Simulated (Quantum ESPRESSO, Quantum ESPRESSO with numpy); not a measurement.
## ZnSe (Stilleite): strain of the first free axis against imposed strain, fitted and tested on a withheld row

System: ZnSe (Stilleite), 1 Zn and 1 Se in the cell. From the study “ZnSe (Stilleite) under biaxial strain, [111] free”.

Method: DFT PBE, spin-orbit coupling, plane waves, PseudoDojo fully relativistic norm-conserving pseudopotentials, table fr-pbe-0.4-standard (Quantum ESPRESSO 7.5). Settings shared by all rows: cutoff 86 Ry, 6×6×6 k-mesh. Under compression the gap does not follow a straight line: it runs through 1.030, 1.040, 1.048, 1.052 and 1.039 eV. Under tension the gap changes by -83 meV for each per cent of tension (line through 5 points, worst residual 4 meV). Semilocal functionals usually give gaps that are too small, and light masses that are too light along with them.

In-plane strain imposed, axis [111] free.

Results; the value marked ? is withheld:

```csv
imposed strain,strain of the first free axis
-0.03,0.01974
-0.02,0.01293
-0.01,0.00632
-0.005,?
0,0.00000
0.005,-0.00302
0.01,-0.00607
0.02,-0.01195
0.03,-0.01742
```

**Question.** Fit the rows given and predict the strain of the first free axis at imposed strain = -0.005.

**Law.** Within linear elasticity a free axis answers in proportion to the imposed strain x; a constant takes up the residual stress of the start and a quadratic term the anharmonic part. In symbols, η = c0 + c1 x + c2 x².

**Fit.** Least squares on 8 rows gives c0 = 4.5516e-6, c1 = -0.620029 and c2 = 1.27212.

| imposed strain | computed | fit | computed − fit |
| --- | --- | --- | --- |
| -0.03 | 0.01974 | 0.019750 | -0.000010 |
| -0.02 | 0.01293 | 0.012914 | 0.000016 |
| -0.01 | 0.00632 | 0.006332 | -0.000012 |
| 0 | 0.00000 | 0.000005 | -0.000005 |
| 0.005 | -0.00302 | -0.003064 | 0.000044 |
| 0.01 | -0.00607 | -0.006069 | -0.000001 |
| 0.02 | -0.01195 | -0.011887 | -0.000063 |
| 0.03 | -0.01742 | -0.017451 | 0.000031 |

The ratio is c1 = -0.62.

**Prediction.** At imposed strain = -0.005 the law predicts 0.003136. The computed value is 0.00317, 0.000034 above the prediction. The row lies between fitted rows, so this is an interpolation. The miss is about equal to the rms residual of the fit, 0.000030.

Wall times in the study that this comes from, which may hold more runs than are used here (Quantum ESPRESSO's pw.x, PBE, spin-orbit, ZnSe, 2 atoms, cutoff 86 Ry), all on 4 MPI ranks of Arm Neoverse V1, shared host:

| run | k-mesh | dense mesh | runs | wall time |
| --- | --- | --- | --- | --- |
| SCF | 6×6×6 | – | 3 | 27 to 37 s each |
| cell relaxation | 6×6×6 | – | 1 | 2.9 min |
| states at fixed density | 12×12×12 | 12×12×12 | 9 | 88 s to 3.9 min each |
| bands at fixed density | – | – | 18 | 69 s to 2.4 min each |
| relaxation of atoms | 6×6×6 | – | 18 | 3.6 to 4.9 min each |

Each time is that of one step. Some steps read the files of earlier runs, which need not all be listed here.

[Launcher and loader lines and one remark on files are left out of these logs.]

[Logs are printed without paths, hosts, clocks, repeated set-up lines and the standing remarks that a program may print on its own settings, such as how far it seeks lower states.]

[Hosts, paths, dates, database ids (printed as entryN), source tags and the programs' standing remarks are cut or masked in the printed files.]
